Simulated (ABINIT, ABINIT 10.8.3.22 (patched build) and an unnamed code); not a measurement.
# Excitons of GaP (F-43m) on ever denser meshes

How far does the k mesh set the exciton binding of GaP (F-43m)?

Calculated with ABINIT 10.8.3.22 (patched build) and the unnamed code; PBE and many-body steps on it, plane waves.

Report form: the programs' logs are mostly left out.

### Step 1. Set-up

It takes space group F-43m (No. 216, cubic). Conventional cell: a = 5.450 Å, b = 5.450 Å, c = 5.450 Å, α = 90.00°, β = 90.00°, γ = 90.00°. Nearest to Ga lie 4 P at 2.36 Å. Nearest to P lie 4 Ga at 2.36 Å. Farther neighbours are not listed.

The cell and positions come from the Crystallography Open Database and are kept as given unless a step says otherwise.

### Step 2. Empty states on the mesh, 4×4×4 mesh, 40 bands

This step: ABINIT 10.8.3.22 (patched build); DFT, PBE, plane waves, norm-conserving pseudopotentials.

The sums over transitions need many empty states on a uniform mesh; this step solves for them.

Input file run.abi:

```
acell 3*1.0 Angstrom
rprim 
  0.000000000000 2.725250000000 2.725250000000
  2.725250000000 0.000000000000 2.725250000000
  2.725250000000 2.725250000000 0.000000000000
ntypat 2
znucl 31 15
natom 2
typat 1 2
xred 
  0.000000000000 0.000000000000 0.000000000000
  0.250000000000 0.250000000000 0.250000000000
pp_dirpath "pseudos"
pseudos "Ga.upf, P.upf"
ecut 36
ngkpt 4 4 4
nshiftk 1
shiftk 0 0 0
kptopt 1
chksymbreak 0
iscf -2
irdden 1
istwfk *1
nband 40
nbdbuf 4
tolwfr 1e-09
nstep 60
prtvol 0
indata_prefix "in"
outdata_prefix "out"
tmpdata_prefix "tmp"
```

Launch:

```console
$ abinit run.abi > log
```

This step gave:

```yaml
gap: 1.653 eV
k_of_the_valence_top: 0, 0, 0
k_of_the_conduction_bottom: 0.5, 0.5, 0
least_direct_gap: 1.817 eV
k_points_computed: 8
lowest_point_of_the_top_converged_band_above_the_valence_top: 36.05 eV
```

On this mesh the gap is 1.653 eV.

The density comes from a self-consistent run that is not shown.

### Step 3. Screening, 4×4×4 mesh, 36 bands, screening to 98 eV

The RPA dielectric matrix is built and inverted for each q.

This step: RPA screening on PBE, plane waves, norm-conserving pseudopotentials.

run.abi: that of step 2 with these lines changed.

```diff
@@ -20,10 +20,11 @@
 chksymbreak 0
-iscf -2
-irdden 1
 istwfk *1
-nband 40
-nbdbuf 4
-tolwfr 1e-09
-nstep 60
-prtvol 0
+occopt 1
+irdwfk 1
+optdriver 3
+nband 36
+ecuteps 3.6
+inclvkb 2
+awtr 1
+symchi 1
 indata_prefix "in"
```

Launch:

```console
$ abinit run.abi > log
```

This step gave:

```
ε∞ with local fields, on this mesh, along the program's q direction : 17.95
the same without local fields                                       : 19.54
plasma frequency                                                    : 24.76 eV
plane waves in the screening matrix                                 : 89
```

Local fields lower ε∞ by 8 %. On a Γ-centred mesh this coarse the value itself is usually too large, while a short band sum pulls it down.

### Step 4. Self-energy, 4×4×4 mesh, 36 bands, screening to 98 eV

The self-energy is evaluated for the states that the input lists, and the levels follow from it, in one-shot runs by the linearised quasiparticle equation.

This step: G0W0 on PBE, plane waves, norm-conserving pseudopotentials.

run.abi: that of step 3 with these lines changed.

```diff
@@ -23,8 +23,17 @@
 irdwfk 1
-optdriver 3
+optdriver 4
 nband 36
+gwcalctyp 0
+ecutsigx 36
+symsigma 1
+nkptgw 2
+kptgw 
+  0.0000000000 0.0000000000 0.0000000000
+  0.5000000000 0.5000000000 0.0000000000
+bdgw 
+  7 13
+  8 11
 ecuteps 3.6
-inclvkb 2
-awtr 1
-symchi 1
+irdscr 1
+ppmodel 1
 indata_prefix "in"
```

Launch:

```console
$ abinit run.abi > log
```

Numbers from this step:

* G0W0 gap on the points computed: 1.981 eV
* starting gap on the mesh: 1.653 eV
* k of the valence top: 0, 0, 0
* k of the conduction bottom: 0.5, 0.5, 0
* least direct G0W0 gap on the computed points: 2.378 eV

The gap on the mesh goes from 1.65 eV to 1.98 eV, a correction of +0.33 eV.

The gap opens by 0.328 eV; the next steps shift the empty bands rigidly by 0.328 eV. The least direct G0W0 gap is 2.378 eV, so this shift leaves the direct transitions −0.23 eV off.

### Step 5. Excitons

Optical absorption needs the electron-hole interaction, solved here in a basis of vertical transitions on the mesh.

This step: Bethe-Salpeter equation on PBE with a scissors shift, plane waves, norm-conserving pseudopotentials.

run.abi: that of step 4 with these lines changed.

```diff
@@ -23,17 +23,17 @@
 irdwfk 1
-optdriver 4
-nband 36
-gwcalctyp 0
-ecutsigx 36
-symsigma 1
-nkptgw 2
-kptgw 
-  0.0000000000 0.0000000000 0.0000000000
-  0.5000000000 0.5000000000 0.0000000000
-bdgw 
-  7 13
-  8 11
+optdriver 99
+bs_calctype 1
+mbpt_sciss 0.328 eV
+bs_loband 7
+nband 13
+bs_exchange_term 1
+bs_coulomb_term 11
+bs_coupling 0
+bs_algorithm 1
+bs_freq_mesh 0 8 0.05 eV
+zcut 0.15 eV
 ecuteps 3.6
+ecutwfn 18
+inclvkb 2
 irdscr 1
-ppmodel 1
 indata_prefix "in"
```

Launch:

```console
$ abinit run.abi > log
```

Numbers from this step:

```
direct gap of the transition levels                            : 2.145 eV
transitions in the window                                      : 768
first strong exciton (over a fiftieth of the strongest listed) : 1.991 eV
lowest state                                                   : 1.991 eV
binding of the lowest state below the direct gap               : 0.1547 eV
Coulomb term of one mesh cell                                  : 0.1658 eV
```

The binding is 0.93 times the screened Coulomb term of one mesh cell (0.17 eV), so it is not shown settled.

The lowest state lies at 1.991 eV, 0.155 eV under the direct gap.

Lines within 3 meV are set at the lowest of them, and the highest group, which the list may cut short, is left out. Lines of the exciton spectrum (strongest = 100):

```
position (eV)  lines merged  oscillator strength, relative
        1.991             3                             62
        2.865             1                             63
        2.877             2                            100
        2.900             1                            0.0
        2.912             2                            5.3
        2.956             2                             17
        2.974             2                            2.7
```

The ε₂ has structure finer than the step of the table below, so its rows give means over 0.25 eV, whole bins alone (the curve runs from 0 to 7.95 eV). Peaks (eV: height): BSE 2.000: 27.6, 2.900: 75.2, 4.550: 46.3; no electron-hole interaction 2.150: 18.1, 3.150: 65.4, 4.200: 27.6, 4.800: 64.0, 5.750: 21.9; Kohn-Sham, no shift 1.800: 17.8, 2.800: 66.1, 4.450: 64.0, 5.400: 22.2.

Mean over the three Cartesian directions of q; broadening 0.15 eV; transition window only. Limits: finite bands, cutoff and mesh; exchange with frozen shells missing; no spin-orbit coupling; coarse k mesh; exciton not shown settled in the k mesh. ε₂ against photon energy; means over each step:

```
photon energy (eV)    BSE  no electron-hole interaction  Kohn-Sham, no shift
              0.25  0.172                         0.112                0.163
              0.50  0.366                         0.235                0.349
              0.75  0.618                         0.386                0.597
              1.00  0.992                         0.590                0.990
              1.25   1.66                         0.908                 1.79
              1.50   3.25                          1.52                 4.36
              1.75   9.53                          3.18                 13.9
              2.00   23.0                          10.5                 10.0
              2.25   11.9                          13.1                 7.05
              2.50   14.0                          6.81                 15.9
              2.75   47.5                          11.2                 51.8
              3.00   50.4                          40.1                 29.4
              3.25   14.4                          43.0                 9.79
              3.50   7.58                          12.6                 8.38
              3.75   9.69                          7.91                 18.7
              4.00   22.5                          13.8                 22.6
              4.25   22.8                          24.2                 35.9
              4.50   41.9                          26.8                 54.7
              4.75   28.6                          56.7                 19.2
              5.00   9.19                          28.9                 8.84
              5.25   6.02                          10.0                 13.8
              5.50   11.0                          10.6                 16.8
              5.75   9.36                          18.8                 11.0
              6.00   8.15                          11.4                 6.53
              6.25   4.77                          8.65                 2.66
              6.50   2.09                          3.35                 1.89
              6.75   1.64                          2.00                 1.88
              7.00   1.70                          1.80                 2.79
              7.25   2.31                          2.57                 1.80
              7.50   1.48                          2.22                 1.21
              7.75   1.04                          1.35                 1.15
```

### Step 6. Triplet (no exchange term)

run.abi: that of step 5 with these lines changed.

```diff
@@ -28,3 +28,3 @@
 nband 13
-bs_exchange_term 1
+bs_exchange_term 0
 bs_coulomb_term 11
@@ -32,3 +32,3 @@
 bs_algorithm 1
-bs_freq_mesh 0 8 0.05 eV
+bs_freq_mesh 0 6 0.05 eV
 zcut 0.15 eV
```

Launch:

```console
$ abinit run.abi > log
```

The lowest triplet lies at 1.958 eV; without spin-orbit coupling triplets are dark, so no spectrum is read.

### Step 7. Beyond Tamm-Dancoff

run.abi: that of step 6 with these lines changed.

```diff
@@ -28,5 +28,5 @@
 nband 13
-bs_exchange_term 0
+bs_exchange_term 1
 bs_coulomb_term 11
-bs_coupling 0
+bs_coupling 1
 bs_algorithm 1
```

Launch:

```console
$ abinit run.abi > log
```

Numbers from this step:

- direct gap of the transition levels: 2.145 eV
- transitions in the window: 768
- lowest state: 1.99 eV
- binding of the lowest state below the direct gap: 0.1554 eV
- Coulomb term of one mesh cell: 0.1658 eV

The binding is 0.94 times the screened Coulomb term of one mesh cell (0.17 eV), so it is not shown settled.

The lowest state lies at 1.990 eV, 0.155 eV under the direct gap.

Mean over the three Cartesian directions of q; broadening 0.15 eV; transition window only. Limits: finite bands, cutoff and mesh; exchange with frozen shells missing; no spin-orbit coupling; coarse k mesh; exciton not shown settled in the k mesh. ε₂ against photon energy; read off at these points:

```
photon energy (eV)     BSE  no electron-hole interaction  Kohn-Sham, no shift
              0.00       0                             0                    0
              0.15  0.0990                        0.0662               0.0955
              0.30   0.202                         0.135                0.196
              0.50   0.357                         0.234                0.346
              0.65   0.494                         0.319                0.482
              0.80   0.661                         0.418                0.652
              0.95   0.876                         0.538                0.878
              1.15    1.29                         0.752                 1.35
              1.30    1.79                         0.982                 1.98
              1.45    2.64                          1.32                 3.25
              1.60    4.31                          1.89                 6.45
              1.75    8.43                          2.97                 15.2
              1.95    25.5                          7.33                 11.4
              2.00    27.3                          9.81                 9.08
              2.10    19.3                          16.6                 6.78
              2.25    10.6                          13.1                 6.66
              2.40    10.0                          7.21                 9.48
              2.55    15.0                          6.50                 18.2
              2.75    44.6                          10.3                 58.8
              2.90    73.1                          20.6                 48.1
              3.05    35.7                          51.4                 19.6
              3.20    15.7                          55.7                 10.5
              3.40    8.17                          17.6                 7.55
              3.55    6.87                          9.89                 8.59
              3.70    7.79                          7.67                 14.2
              3.85    12.7                          8.18                 26.9
              4.00    24.8                          12.6                 21.4
              4.05    25.9                          15.8                 19.8
              4.20    19.0                          27.6                 26.6
              4.35    26.2                          20.4                 52.9
              4.50    44.1                          23.8                 61.8
              4.65    38.4                          47.6                 29.4
              4.80    19.8                          64.0                 13.7
              5.00    7.90                          25.8                 8.32
              5.15    5.57                          12.6                 9.11
              5.30    5.55                          8.60                 16.3
              5.45    8.79                          8.64                 20.6
              5.60    12.7                          14.2                 11.6
              5.65    11.2                          18.0                 10.7
              5.80    6.96                          19.0                 11.7
              5.95    7.29                          11.1                 7.69
```

### Step 8. RPA with local fields (no direct term)

run.abi: that of step 7 with these lines changed.

```diff
@@ -29,6 +29,6 @@
 bs_exchange_term 1
-bs_coulomb_term 11
-bs_coupling 1
-bs_algorithm 1
-bs_freq_mesh 0 6 0.05 eV
+bs_coulomb_term 0
+bs_coupling 0
+bs_algorithm 2
+bs_freq_mesh 0 8 0.05 eV
 zcut 0.15 eV
@@ -38,2 +38,4 @@
 irdscr 1
+bs_haydock_niter 300
+bs_haydock_tol -0.02 0
 indata_prefix "in"
```

Launch:

```console
$ abinit run.abi > log
```

This step gave:

```yaml
direct_gap_of_the_transition_levels: 2.145 eV
transitions_in_the_window: 768
```

The ε₂ has structure finer than the step of the table below, so its rows give means over 0.25 eV, whole bins alone (the curve runs from 0 to 7.95 eV). Peaks (eV: height): BSE 2.150: 16.9, 3.200: 66.4, 4.900: 60.8, 5.800: 19.5; no electron-hole interaction 2.150: 18.1, 3.150: 65.4, 4.200: 27.6, 4.800: 64.0, 5.750: 21.9; Kohn-Sham, no shift 1.800: 17.8, 2.800: 66.1, 4.450: 64.0, 5.400: 22.2.

Mean over the three Cartesian directions of q; broadening 0.15 eV; transition window only. Limits: finite bands, cutoff and mesh; exchange with frozen shells missing; no spin-orbit coupling; coarse k mesh. ε₂ against photon energy; means over each step:

```
photon energy (eV)    BSE  no electron-hole interaction  Kohn-Sham, no shift
              0.25  0.102                         0.112                0.163
              0.50  0.215                         0.235                0.349
              0.75  0.352                         0.386                0.597
              1.00  0.537                         0.590                0.990
              1.25  0.822                         0.908                 1.79
              1.50   1.36                          1.52                 4.36
              1.75   2.76                          3.18                 13.9
              2.00   8.96                          10.5                 10.0
              2.25   13.1                          13.1                 7.05
              2.50   6.35                          6.81                 15.9
              2.75   8.92                          11.2                 51.8
              3.00   30.0                          40.1                 29.4
              3.25   51.5                          43.0                 9.79
              3.50   15.7                          12.6                 8.38
              3.75   7.31                          7.91                 18.7
              4.00   8.88                          13.8                 22.6
              4.25   16.1                          24.2                 35.9
              4.50   16.8                          26.8                 54.7
              4.75   41.7                          56.7                 19.2
              5.00   41.5                          28.9                 8.84
              5.25   12.4                          10.0                 13.8
              5.50   8.56                          10.6                 16.8
              5.75   16.3                          18.8                 11.0
              6.00   13.3                          11.4                 6.53
              6.25   13.5                          8.65                 2.66
              6.50   6.44                          3.35                 1.89
              6.75   2.82                          2.00                 1.88
              7.00   2.17                          1.80                 2.79
              7.25   2.63                          2.57                 1.80
              7.50   2.73                          2.22                 1.21
              7.75   1.52                          1.35                 1.15
```

### Step 9. Dielectric constant by perturbation theory

This step: unnamed code; DFT, PBE, linear response to an electric field, plane waves, PAW.

The response to a uniform field gives ε∞, a yardstick for the screening that GW builds on its mesh.

Input file input.yaml:

```yaml
crystal:
  lattice:
    - [0.0, 2.72525, 2.72525]
    - [2.72525, 0.0, 2.72525]
    - [2.72525, 2.72525, 0.0]
  atoms:
    - { symbol: Ga, position: [0.0, 0.0, 0.0] }
    - { symbol: P, position: [0.25, 0.25, 0.25] }
kpoints:
  mp_grid: { grid: [8, 8, 8] }
hamiltonian:
  xc: pbe
scf:
  occupations: { method: fixed }
dielectric: {}
```

Launch:

```console
$ dft run input.yaml --threads 1 --pin off --max-ram 1382MiB --backend cpu --events-out ev --progress --plain --runs-dir out
```

Run time: 36 s. Hardware: 1 thread; peak memory 0.51 GiB.

The field response gives a mean ε∞ of 10.37, which the model screening below takes as its input.

(Part 1 of 2 ends here.)

[Paths, hosts, dates, memory and timing lines, banners, echoed tables and standing remarks are left out of the program output.]

[Logs are printed without paths, hosts, clocks, repeated set-up lines and the standing remarks that a program may print on its own settings, such as how far it seeks lower states.]

[Runs of the session that timed out or met a known fault of the program may be left out.]

[Hosts, paths, dates, database ids (printed as entryN), source tags and the programs' standing remarks are cut or masked in the printed files.]

[G0W0 gaps are taken among the corrected bands and points alone; a level outside them can change the order at an edge.]

[Where the unnamed code stands beside ABINIT at settings called matched, ABINIT's density can come from a denser mesh and the files from another edition; pairs whose starting gaps differed by over 0.03 eV were left out, so agreement reads better than it is.]
